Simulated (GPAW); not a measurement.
# O K ELNES/XANES of Ca3GeO (Pm-3m) from DFT, part 2 of 3

What does one-electron theory with a core hole give for the O K edge of Ca3GeO (Pm-3m)?

GPAW 26.7.0; X-ray absorption from dipole matrix elements to empty bands, plane-wave PAW LDA.

So far. Step 2 (Ground state of the crystal): The mesh shows no gap, so the system is treated as a metal and the core electron is put at the Fermi level (neutral cell). Step 3 (Spectrum without a core hole, O atom 5): Main maxima below 24 eV (height): 1.8 eV (1.56), 5.5 eV (3.00), 8.0 eV (1.63) and 14.9 eV (0.94). A K edge sees empty p states on the absorber.

## 5. Spectrum with XCH, O atom 5

The holes are 6.7 Å apart. In GPAW the data set carries the hole's charge, so charge=0 means a charged cell and charge=-1 a neutral one. The excited electron is kept in the cell, where it fills the lowest empty states and screens the hole. After the field has converged, empty bands are computed with the density fixed and the dipole matrix elements are summed.

File xas.py:

```python
import numpy as np
from ase import Atoms
from ase.parallel import parprint, paropen
from gpaw import GPAW, PW, FermiDirac, Mixer, MixerDif, setup_paths
from gpaw.test import gen
setup_paths.insert(0, '.')
gen('O', name='fch1s', xcname='LDA', corehole=(1, 0, 1), write_xml=True)
from gpaw.mpi import world
world.barrier()

atoms = Atoms('Ge2Ca6O2',
    cell=[[4.728, 0, 4.728],
     [0, 4.728, 4.728],
     [-4.728, 0, 4.728]],
    scaled_positions=[[0, 0, 0],
     [0.5, 0, 0.5],
     [0.5, 0, 0],
     [0, 0, 0.5],
     [0, 0.5, 0],
     [0.5, 0.5, 0.5],
     [0, 0.5, 0.5],
     [0.5, 0.5, 0],
     [0.25, 0.5, 0.75],
     [0.75, 0.5, 0.25]],
    pbc=True)
atoms.calc = calc = GPAW(legacy_gpaw=True, mode=PW(500), xc='LDA', setups={8: 'fch1s'},
    kpts={'size': (5, 5, 5), 'gamma': True}, occupations=FermiDirac(0.1),
    charge=-1, mixer=Mixer(0.1, 5, 50), maxiter=150,
    convergence={'density': 0.0001}, txt='scf.txt')
energy = atoms.get_potential_energy() + calc.get_reference_energy()
ef = calc.get_fermi_level()
out = dict(energy=energy, fermi=ef, forces=atoms.get_forces().tolist())
parprint(f'all-electron energy {energy:.4f} eV, Fermi level {ef:.4f} eV')
ev = np.array([[calc.get_eigenvalues(k, s) for k in range(len(calc.get_ibz_k_points()))] for s in range(calc.get_number_of_spins())])
out['homo'], out['lumo'], out['counts'] = ev[ev < ef].max(), ev[ev > ef].min(), sorted(set((ev < ef).sum((0, 2)).tolist()))
out['filled'] = (ev[:, 0] < ef).sum(1).tolist()

from ase.units import Ha
from gpaw.xas import dipole_matrix_elements
nb = int(calc.get_number_of_electrons() / 2) + 128
top, nb = nb, nb + 8 + nb // 12
nscf = calc.fixed_density(kpts={'size': (7, 7, 7), 'gamma': True}, nbands=nb,
    convergence={'bands': top, 'eigenstates': 1e-5}, maxiter=60, txt='nscf.txt')
cell = atoms.cell.array
ops = [cell.T @ U.T @ np.linalg.inv(cell.T) for U in nscf.wfs.kd.symmetry.op_scc]
E = np.arange(-6, 34, 0.1)
fwhm = np.interp(E, [4, 25], [0.9, 3.5])
Y, X, zero, highest = 0, 0, 1e9, 1e9
for spin in range(nscf.get_number_of_spins()):
    wfs = nscf.wfs
    A = dipole_matrix_elements(wfs.setups[8])
    eps = np.zeros((wfs.kd.nibzkpts, nb))
    d = np.zeros((3, A.shape[1], wfs.kd.nibzkpts, nb), complex)
    for kpt in wfs.kpt_u:
        if kpt.s == spin and 8 in kpt.P_ani:
            eps[kpt.k] = kpt.eps_n * Ha
            d[:, :, kpt.k] = (kpt.weight * wfs.nspins / 2) ** 0.5 * np.inner(A, kpt.P_ani[8])
    world.sum(eps)
    world.sum(d)
    T = np.einsum('amkn,bmkn->abkn', d, d.conj()).real
    T = sum(np.einsum('ai,ijkn,bj->abkn', R, T, R) for R in ops) / len(ops)
    empty = eps > ef
    zero, highest = min(zero, eps[empty].min()), min(highest, eps[:, top - 1].min())
    lines = [(eps, T, empty)] if spin == 0 else lines + [(eps, T, empty)]
for eps, T, empty in lines:
    f = np.einsum('aakn->akn', T).reshape(3, -1)
    x = eps.ravel() - zero
    w = np.interp(x, E, fwhm) / 2.35482
    g = np.exp(-0.5 * ((E[:, None] - x) / w) ** 2) / (w * (2 * np.pi) ** 0.5)
    Y = Y + (f * empty.ravel()) @ g.T
    X = X + (f * ~empty.ravel()) @ g.T
out.update(E=E.round(2).tolist(), xas=Y.tolist(), xes=X.tolist(), zero=zero, valid=highest - zero, nk=len(eps), nb=nb)
for i in range(0, len(E), 10):
    parprint(f'{E[i]:7.2f}', *(f'{v:10.3e}' for v in Y[:, i]))
import json
with paropen('out.json', 'w') as f:
    json.dump(out, f)
```

Launch:

```bash
OMP_NUM_THREADS=1 mpirun -n 4 gpaw python xas.py
```

Numbers of over 12 decimals in the logs are rounded to 6 here.

The program printed:

```text
Input parameters:
  charge: -1
  convergence: {density: 0.0001}
  kpts: {gamma: True,
         size: (5, 5, 5)}
  maxiter: 150
  mixer: {backend: pulay,
          beta: 0.1,
          method: separate,
          nmaxold: 5,
          weight: 50}
  mode: {ecut: 500.0,
         name: pw}
  occupations: {fixmagmom: False,
                name: fermi-dirac,
                width: 0.1}
  setups: {8: fch1s}

Initialize ...

[... PAW data sets ...]

Reference energy: -228339.261966  # eV

Spin-paired calculation

[... convergence settings ...]
Symmetries present (total): 24
  [... symmetry matrices ...]

125 k-points: 5 x 5 x 5 Monkhorst-Pack grid
10 k-points in the irreducible part of the Brillouin zone
       k-points in crystal coordinates                weights
   0:     0.00000000    0.00000000    0.00000000          1/125
   1:     0.20000000    0.20000000    0.00000000          8/125
   2:     0.20000000    0.20000000    0.20000000          6/125
   3:     0.40000000    0.20000000    0.00000000         12/125
   4:     0.40000000    0.20000000    0.40000000         24/125
   5:     0.40000000    0.40000000   -0.40000000         12/125
   6:     0.40000000    0.40000000   -0.20000000         24/125
   7:     0.40000000    0.40000000    0.00000000          8/125
   8:     0.40000000    0.40000000    0.20000000         24/125
   9:     0.40000000    0.40000000    0.40000000          6/125

Wave functions: Plane wave expansion
  Cutoff energy: 500.000 eV
  Number of coefficients (min, max): 5329, 5392
  Pulay-stress correction: 0.000000 eV/Ang^3 (de/decut=0.000000)
  Using FFTW library
  Wavefunction extrapolation:
    Improved wavefunction reuse through dual PAW basis

Occupation numbers: Fermi-Dirac:
  width: 0.1000  # eV

Eigensolver
   Davidson(niter=2)

Densities:
  Coarse grid: 35*35*35 grid
  Fine grid: 70*70*70 grid
  Total Charge: 0.000000

Density mixing:
  Method: separate
  Backend: pulay
  Linear mixing parameter: 0.1
  old densities: 5
  Width of damping distribution: 1.1
  Damping of long wavelength oscillations: 50

[... Hamiltonian set-up ...]
Number of atoms: 10
Number of atomic orbitals: 46
Number of bands in calculation: 46
Number of valence electrons: 81
Bands to converge: occupied

... initialized

Initializing position-dependent things.

Density initialized from atomic densities
Creating initial wave functions:
  46 bands from LCAO basis set

         O    Ca    O

         Ca         Ca
             Ge

              Ca
       Ca         Ca

             Ge

Atomic positions and initial magnetic moments

Positions:
   0 Ge     0.000000    0.000000    0.000000    ( 0.0000,  0.0000,  0.0000)
   1 Ge     0.000000    0.000000    4.728000    ( 0.0000,  0.0000,  0.0000)
   2 Ca     2.364000    0.000000    2.364000    ( 0.0000,  0.0000,  0.0000)
   3 Ca    -2.364000    0.000000    2.364000    ( 0.0000,  0.0000,  0.0000)
   4 Ca     0.000000    2.364000    2.364000    ( 0.0000,  0.0000,  0.0000)
   5 Ca     0.000000    2.364000    7.092000    ( 0.0000,  0.0000,  0.0000)
   6 Ca    -2.364000    2.364000    4.728000    ( 0.0000,  0.0000,  0.0000)
   7 Ca     2.364000    2.364000    4.728000    ( 0.0000,  0.0000,  0.0000)
   8 O     -2.364000    2.364000    7.092000    ( 0.0000,  0.0000,  0.0000)
   9 O      2.364000    2.364000    7.092000    ( 0.0000,  0.0000,  0.0000)

Unit cell:
           periodic     x           y           z      points  spacing
  1. axis:    yes    4.728000    0.000000    4.728000    35     0.1560
  2. axis:    yes    0.000000    4.728000    4.728000    35     0.1351
  3. axis:    yes   -4.728000    0.000000    4.728000    35     0.1560

  Lengths:   6.686402   6.686402   6.686402
  Angles:   60.000000  90.000000  60.000000

Effective grid spacing dv^(1/3) = 0.1702

iter:   1   -73.500558
iter:   2   -71.195215   -0.36  -1.13
iter:   3   -67.723269   -0.60  -1.23
iter:   4   -67.513229   -1.21  -1.41
iter:   5   -67.443630   -1.86  -1.51
iter:   6   -67.429387   -1.81  -1.83
iter:   7   -67.396073   -2.18  -2.26
iter:   8   -67.403918c  -2.43  -2.44
iter:   9   -67.415703c  -2.57  -2.65
iter:  10   -67.417796c  -2.88  -2.78
[... 59 further cycles ...]
iter:  70   -67.452003c  -5.78  -4.34c
iter:  71   -67.452007c  -6.55  -4.38c
iter:  72   -67.452012c  -6.58  -4.41c
iter:  73   -67.452012c  -6.83  -4.58c
iter:  74   -67.452009c  -6.91  -4.69c
iter:  75   -67.452008c  -7.10  -4.83c
iter:  76   -67.452006c  -7.13  -4.86c
iter:  77   -67.452006c  -7.23  -4.98c
iter:  78   -67.452007c  -7.36  -5.05c
iter:  79   -67.452006c  -7.42c -5.24c

Converged after 79 iterations.

Dipole moment: (-0.571069, -0.000000, 0.000000) |e|*Ang

Energy contributions relative to reference atoms: (reference = -228339.261966)

Kinetic:        +46.419510
Potential:      -29.692030
External:        +0.000000
XC:             -80.324095
Entropy (-ST):   -0.145344
Local:           -3.782720
SIC:             +0.000000
--------------------------
Free energy:    -67.524678
Extrapolated:   -67.452006

Showing only first 2 kpts
 Kpt  Band  Eigenvalues  Occupancy
  0    38      6.23078    1.99885
  0    39      6.23079    1.99885
  0    40      6.28156    1.99809
  0    41      6.28173    1.99809

  1    38      5.47719    2.00000
  1    39      5.47727    2.00000
  1    40      6.79407    1.72301
[...]
Fermi level: 6.97685

No gap
No difference between direct/indirect transitions

Forces in eV/Ang:
  0 Ge    0.00000    0.00000    0.00000
  1 Ge   -0.00000    0.00000   -0.00000
  2 Ca   -0.00000   -0.91240    0.00000
  3 Ca    0.00000    0.91240    0.00000
  4 Ca   -0.91240    0.00000    0.00000
  5 Ca    0.91240    0.00000   -0.00000
  6 Ca   -0.00000    0.00000   -0.91240
  7 Ca   -0.00000    0.00000    0.91240
  8 O     0.00000    0.00000    0.00000
  9 O     0.00000   -0.00000    0.00000
Scalar-relativistic atomic LDA calculation for O (Oxygen, Z=8)
Core hole in 1s state (1s occupation: 1.0)
300 radial gridpoints.
|------------------------------------------------|
|------------------------------------------------|
[... the atom generator's iteration count ...]

Energy contributions:
-------------------------
Kinetic:      +54.046737
XC:            -5.876031
Potential:   -102.458324
-------------------------
Total:        -54.287618

state      eigenvalue         ekin         rmax
-----------------------------------------------
1s^1.0 :   -21.731873    30.611423        0.127
2s^2.0 :    -1.594915     4.066245        0.801
2p^4.0 :    -1.067100     3.825706        0.682
-----------------------------------------------
(units: Bohr and Hartree)

Generating PAW setup
Kinetic energy of the core from tauc = 30.636371
Cutoffs:
rc(s)=1.300
rc(p)=1.130
rc(d)=1.170
rc(vbar)=1.300
rc(comp)=1.260
rc(nct)=1.300

Kinetic energy of the core states: 30.611423
Charge: 1.0
Core electrons: 1.0
Valence electrons: 6.0
Pseudo-core charge: 0.000198
Shape function alpha=6.299
Pseudo-electron charge 5.280306
state    eigenvalue         norm
--------------------------------
2s(2) :    -1.594915     1.065643
*s    :    -0.594915
2p(4) :    -1.067100     0.787205
*p    :    -0.067100
*d    :     0.000000
--------------------------------

Diagonalizing with gridspacing h=0.050

state   all-electron     PAW
-------------------------------
2s:      -1.594915    -1.596334
2p:      -1.067100    -1.073375
*d:                   -0.060686
*f:                   -0.013559
-------------------------------
all-electron energy -228406.7140 eV, Fermi level 6.9769 eV
[...]
31.00  4.691e-05  4.691e-05  4.691e-05
  32.00  4.377e-05  4.377e-05  4.377e-05
  33.00  3.707e-05  3.707e-05  3.707e-05
```

Wall time 3.1 min (4 MPI ranks of Arm Neoverse V2, shared host); peak memory 0.42 GiB; 12 min of CPU time.

The O K spectrum, O atom 5, excited-electron core hole (neutral cell) (energy from the lowest empty level; intensity scaled to a mean of 1 over the first 20 eV):

| E (eV) | intensity |
| --- | --- |
| -2.0 | 0.00 |
| -1.4 | 0.00 |
| -0.8 | 0.01 |
| -0.2 | 0.34 |
| 0.4 | 1.52 |
| 1.0 | 1.91 |
| 1.6 | 1.47 |
| 2.2 | 1.06 |
| 2.8 | 0.86 |
| 3.4 | 1.93 |
| 4.0 | 2.90 |
| 4.6 | 2.27 |
| 5.2 | 1.48 |
| 5.8 | 0.66 |
| 6.4 | 0.93 |
| 7.0 | 1.18 |
| 7.6 | 0.75 |
| 8.2 | 0.35 |
| 8.8 | 0.27 |
| 9.4 | 0.35 |
| 10.0 | 0.46 |
| 10.6 | 0.54 |
| 11.2 | 0.61 |
| 11.8 | 0.68 |
| 12.4 | 0.77 |
| 13.0 | 0.89 |
| 13.6 | 0.99 |
| 14.2 | 1.01 |
| 14.8 | 0.95 |
| 15.4 | 0.86 |
| 16.0 | 0.78 |
| 16.6 | 0.73 |
| 17.2 | 0.71 |
| 17.8 | 0.72 |
| 18.4 | 0.74 |
| 19.0 | 0.81 |
| 19.6 | 0.91 |
| 20.2 | 1.01 |
| 20.8 | 1.07 |
| 21.4 | 1.09 |
| 22.0 | 1.07 |
| 22.6 | 1.05 |
| 23.2 | 1.03 |
| 23.8 | 1.00 |
| 24.4 | 0.95 |
| 25.0 | 0.90 |
| 25.6 | 0.87 |
| 26.2 | 0.85 |
| 26.8 | 0.85 |
| 27.4 | 0.83 |

Main maxima below 24 eV (height): 0.8 eV (1.95), 4.0 eV (2.90), 6.9 eV (1.19), 14.0 eV (1.01) and 21.3 eV (1.09). 

The total-energy difference is 535.37 eV. One term is added: -8.83 eV, since the hole is spin-paired here and a spin-polarised one costs that much less in the free atom (computed apart). The photon energy is then 526.54 eV. The functional leaves an error in such absolute values: in the free atom LDA prices this hole 4.1 eV below PBE (computed apart), and PBE is itself good to a few eV.

## 6. Reference energy of the cell

The cell changes for the next run, so it gets a reference energy of its own.

File scf.py:

```python
import numpy as np
from ase import Atoms
from ase.parallel import parprint, paropen
from gpaw import GPAW, PW, FermiDirac, Mixer, MixerDif, setup_paths
from gpaw.test import gen
setup_paths.insert(0, '.')
gen('O', name='nch1s', xcname='LDA', corehole=(1, 0, 0), write_xml=True)
from gpaw.mpi import world
world.barrier()

atoms = Atoms('GeCa3O',
    cell=[[4.728, 0, 0],
     [0, 4.728, 0],
     [0, 0, 4.728]],
    scaled_positions=[[0, 0, 0],
     [0.5, 0, 0.5],
     [0, 0.5, 0.5],
     [0.5, 0.5, 0],
     [0.5, 0.5, 0.5]],
    pbc=True)
atoms.calc = calc = GPAW(legacy_gpaw=True, mode=PW(500), xc='LDA', setups={4: 'nch1s'},
    kpts={'size': (5, 5, 5), 'gamma': True}, occupations=FermiDirac(0.1),
    charge=0, mixer=Mixer(0.1, 5, 50), maxiter=150,
    convergence={'density': 0.0001}, txt='scf.txt')
energy = atoms.get_potential_energy() + calc.get_reference_energy()
ef = calc.get_fermi_level()
out = dict(energy=energy, fermi=ef, forces=atoms.get_forces().tolist())
parprint(f'all-electron energy {energy:.4f} eV, Fermi level {ef:.4f} eV')
ev = np.array([[calc.get_eigenvalues(k, s) for k in range(len(calc.get_ibz_k_points()))] for s in range(calc.get_number_of_spins())])
out['homo'], out['lumo'], out['counts'] = ev[ev < ef].max(), ev[ev > ef].min(), sorted(set((ev < ef).sum((0, 2)).tolist()))
out['filled'] = (ev[:, 0] < ef).sum(1).tolist()
import json
with paropen('out.json', 'w') as f:
    json.dump(out, f)
```

Launch:

```bash
OMP_NUM_THREADS=1 mpirun -n 4 gpaw python scf.py
```

The program printed:

```text
Input parameters:
  convergence: {density: 0.0001}
  kpts: {gamma: True,
         size: (5, 5, 5)}
  maxiter: 150
  mixer: {backend: pulay,
          beta: 0.1,
          method: separate,
          nmaxold: 5,
          weight: 50}
  mode: {ecut: 500.0,
         name: pw}
  occupations: {fixmagmom: False,
                name: fermi-dirac,
                width: 0.1}
  setups: {4: nch1s}

Initialize ...

[...]
2s(2) :    -0.872866     1.079797
*s    :     0.127134
2p(4) :    -0.337925     0.876472
*p    :     0.662075
*d    :     0.000000
--------------------------------

Diagonalizing with gridspacing h=0.050

state   all-electron     PAW
-------------------------------
2s:      -0.872866    -0.873954
2p:      -0.337925    -0.341740
*d:                    0.050276
*f:                    0.077289
-------------------------------
all-electron energy -114471.0184 eV, Fermi level 6.2239 eV
[key lines of the parts left out:]
Converged after 20 iterations.
Dipole moment: (-0.000000, -0.000000, -0.000000) |e|*Ang
Free energy:    -26.058860
Fermi level: 6.22394
```

Elapsed: 5.8 s, on 4 MPI ranks; peak memory 0.17 GiB.

Reference energy: -114471.018 eV with the cores included.

## 7. Spectrum with XCH, O atom 5

A smaller cell brings the holes closer; here they are 4.7 Å apart.

Changed against the first core-hole run: supercell atoms from 10 to 5.

xas.py: that of step 5 with these lines changed.

```diff
@@ -10,18 +10,13 @@
 
-atoms = Atoms('Ge2Ca6O2',
-    cell=[[4.728, 0, 4.728],
-     [0, 4.728, 4.728],
-     [-4.728, 0, 4.728]],
+atoms = Atoms('GeCa3O',
+    cell=[[4.728, 0, 0],
+     [0, 4.728, 0],
+     [0, 0, 4.728]],
     scaled_positions=[[0, 0, 0],
      [0.5, 0, 0.5],
-     [0.5, 0, 0],
-     [0, 0, 0.5],
-     [0, 0.5, 0],
-     [0.5, 0.5, 0.5],
      [0, 0.5, 0.5],
      [0.5, 0.5, 0],
-     [0.25, 0.5, 0.75],
-     [0.75, 0.5, 0.25]],
+     [0.5, 0.5, 0.5]],
     pbc=True)
-atoms.calc = calc = GPAW(legacy_gpaw=True, mode=PW(500), xc='LDA', setups={8: 'fch1s'},
+atoms.calc = calc = GPAW(legacy_gpaw=True, mode=PW(500), xc='LDA', setups={4: 'fch1s'},
     kpts={'size': (5, 5, 5), 'gamma': True}, occupations=FermiDirac(0.1),
@@ -39,3 +34,3 @@
 from gpaw.xas import dipole_matrix_elements
-nb = int(calc.get_number_of_electrons() / 2) + 128
+nb = int(calc.get_number_of_electrons() / 2) + 66
 top, nb = nb, nb + 8 + nb // 12
@@ -50,3 +45,3 @@
     wfs = nscf.wfs
-    A = dipole_matrix_elements(wfs.setups[8])
+    A = dipole_matrix_elements(wfs.setups[4])
     eps = np.zeros((wfs.kd.nibzkpts, nb))
@@ -54,5 +49,5 @@
     for kpt in wfs.kpt_u:
-        if kpt.s == spin and 8 in kpt.P_ani:
+        if kpt.s == spin and 4 in kpt.P_ani:
             eps[kpt.k] = kpt.eps_n * Ha
-            d[:, :, kpt.k] = (kpt.weight * wfs.nspins / 2) ** 0.5 * np.inner(A, kpt.P_ani[8])
+            d[:, :, kpt.k] = (kpt.weight * wfs.nspins / 2) ** 0.5 * np.inner(A, kpt.P_ani[4])
     world.sum(eps)
```

Launch:

```bash
OMP_NUM_THREADS=1 mpirun -n 4 gpaw python xas.py
```

The program printed:

```text
Input parameters:
  charge: -1
  convergence: {density: 0.0001}
  kpts: {gamma: True,
         size: (5, 5, 5)}
  maxiter: 150
  mixer: {backend: pulay,
          beta: 0.1,
          method: separate,
          nmaxold: 5,
          weight: 50}
  mode: {ecut: 500.0,
         name: pw}
  occupations: {fixmagmom: False,
                name: fermi-dirac,
                width: 0.1}
  setups: {4: fch1s}

Initialize ...

[...]
*p    :    -0.067100
*d    :     0.000000
--------------------------------

Diagonalizing with gridspacing h=0.050

state   all-electron     PAW
-------------------------------
2s:      -1.594915    -1.596334
2p:      -1.067100    -1.073375
*d:                   -0.060686
*f:                   -0.013559
-------------------------------
all-electron energy -113935.5540 eV, Fermi level 7.1608 eV
[...]
32.00  4.580e-05  4.580e-05  4.580e-05
  33.00  4.345e-05  4.345e-05  4.345e-05
[key lines of the parts left out:]
Converged after 42 iterations.
Dipole moment: (-0.000000, -0.000000, -0.000000) |e|*Ang
Free energy:    -41.305859
Fermi level: 7.16079
```

Wall time 24 s (4 MPI ranks); peak memory 0.24 GiB.

| E (eV) | first run | this run |
| --- | --- | --- |
| -2.0 | 0.00 | 0.00 |
| -1.0 | 0.00 | 0.01 |
| 0.0 | 0.67 | 1.01 |
| 1.0 | 1.91 | 1.50 |
| 2.0 | 1.23 | 0.83 |
| 3.0 | 1.07 | 1.78 |
| 4.0 | 2.90 | 3.79 |
| 5.0 | 1.81 | 0.45 |
| 6.0 | 0.65 | 0.72 |
| 7.0 | 1.18 | 0.99 |
| 8.0 | 0.45 | 0.32 |
| 9.0 | 0.29 | 0.33 |
| 10.0 | 0.46 | 0.46 |
| 11.0 | 0.59 | 0.68 |
| 12.0 | 0.71 | 0.94 |
| 13.0 | 0.89 | 1.08 |
| 14.0 | 1.01 | 0.95 |
| 15.0 | 0.92 | 0.80 |
| 16.0 | 0.78 | 0.71 |
| 17.0 | 0.72 | 0.73 |
| 18.0 | 0.72 | 0.78 |
| 19.0 | 0.81 | 0.90 |
| 20.0 | 0.98 | 1.06 |
| 21.0 | 1.08 | 1.10 |
| 22.0 | 1.07 | 1.03 |
| 23.0 | 1.04 | 0.98 |
| 24.0 | 0.98 | 0.93 |
| 25.0 | 0.90 | 0.87 |

Against the first run the r.m.s. difference is 33 %. The highest intensity below 16 eV goes from 4.0 eV (2.90) to 3.8 eV (4.07).

The photon energy of the zero moves by +0.10 eV.

## 8. Supercell without a hole, the energy reference

The cell and mesh change for the next run, so it gets a reference energy of its own.

scf.py: that of step 6 with these lines changed.

```diff
@@ -10,14 +10,19 @@
 
-atoms = Atoms('GeCa3O',
-    cell=[[4.728, 0, 0],
-     [0, 4.728, 0],
-     [0, 0, 4.728]],
+atoms = Atoms('Ge2Ca6O2',
+    cell=[[4.728, 0, 4.728],
+     [0, 4.728, 4.728],
+     [-4.728, 0, 4.728]],
     scaled_positions=[[0, 0, 0],
      [0.5, 0, 0.5],
+     [0.5, 0, 0],
+     [0, 0, 0.5],
+     [0, 0.5, 0],
+     [0.5, 0.5, 0.5],
      [0, 0.5, 0.5],
      [0.5, 0.5, 0],
-     [0.5, 0.5, 0.5]],
+     [0.25, 0.5, 0.75],
+     [0.75, 0.5, 0.25]],
     pbc=True)
-atoms.calc = calc = GPAW(legacy_gpaw=True, mode=PW(500), xc='LDA', setups={4: 'nch1s'},
-    kpts={'size': (5, 5, 5), 'gamma': True}, occupations=FermiDirac(0.1),
+atoms.calc = calc = GPAW(legacy_gpaw=True, mode=PW(500), xc='LDA', setups={8: 'nch1s'},
+    kpts={'size': (1, 1, 1), 'gamma': True}, occupations=FermiDirac(0.1),
     charge=0, mixer=Mixer(0.1, 5, 50), maxiter=150,
```

Launch:

```bash
OMP_NUM_THREADS=1 mpirun -n 4 gpaw python scf.py
```

The program printed:

```text
Input parameters:
  convergence: {density: 0.0001}
  kpts: {gamma: True,
         size: (1, 1, 1)}
  maxiter: 150
  mixer: {backend: pulay,
          beta: 0.1,
          method: separate,
          nmaxold: 5,
          weight: 50}
  mode: {ecut: 500.0,
         name: pw}
  occupations: {fixmagmom: False,
                name: fermi-dirac,
                width: 0.1}
  setups: {8: nch1s}

Initialize ...

[...]
2s(2) :    -0.872866     1.079797
*s    :     0.127134
2p(4) :    -0.337925     0.876472
*p    :     0.662075
*d    :     0.000000
--------------------------------

Diagonalizing with gridspacing h=0.050

state   all-electron     PAW
-------------------------------
2s:      -0.872866    -0.873954
2p:      -0.337925    -0.341740
*d:                    0.050276
*f:                    0.077289
-------------------------------
all-electron energy -228932.4682 eV, Fermi level 6.2980 eV
[key lines of the parts left out:]
Converged after 16 iterations.
Dipole moment: (-0.000000, -0.000000, -0.000000) |e|*Ang
Free energy:    -42.871273
Fermi level: 6.29803
```

It took 4.3 s on 4 MPI ranks; peak memory 0.19 GiB; 17 s of CPU time.

The run finished; it serves as a test, and its numbers are not taken as the result.

(Continued in part 3 of 3.)

[Banner, clock and machine lines of the logs are left out without a mark of their own.]

[Logs are printed without paths, hosts, clocks, repeated set-up lines and the standing remarks that a program may print on its own settings, such as how far it seeks lower states.]

[Hosts, paths, dates, database ids (printed as entryN), source tags and the programs' standing remarks are cut or masked in the printed files.]

[Lists of maxima count a maximum above −3 eV only where it reaches 4 % of the highest in the window and stands out from its surroundings by 2 % of it (1.5 % where it reaches 55 %); shoulders and weaker maxima are passed over, and of the rest the first, up to two pre-edge ones and the few strongest are named.]
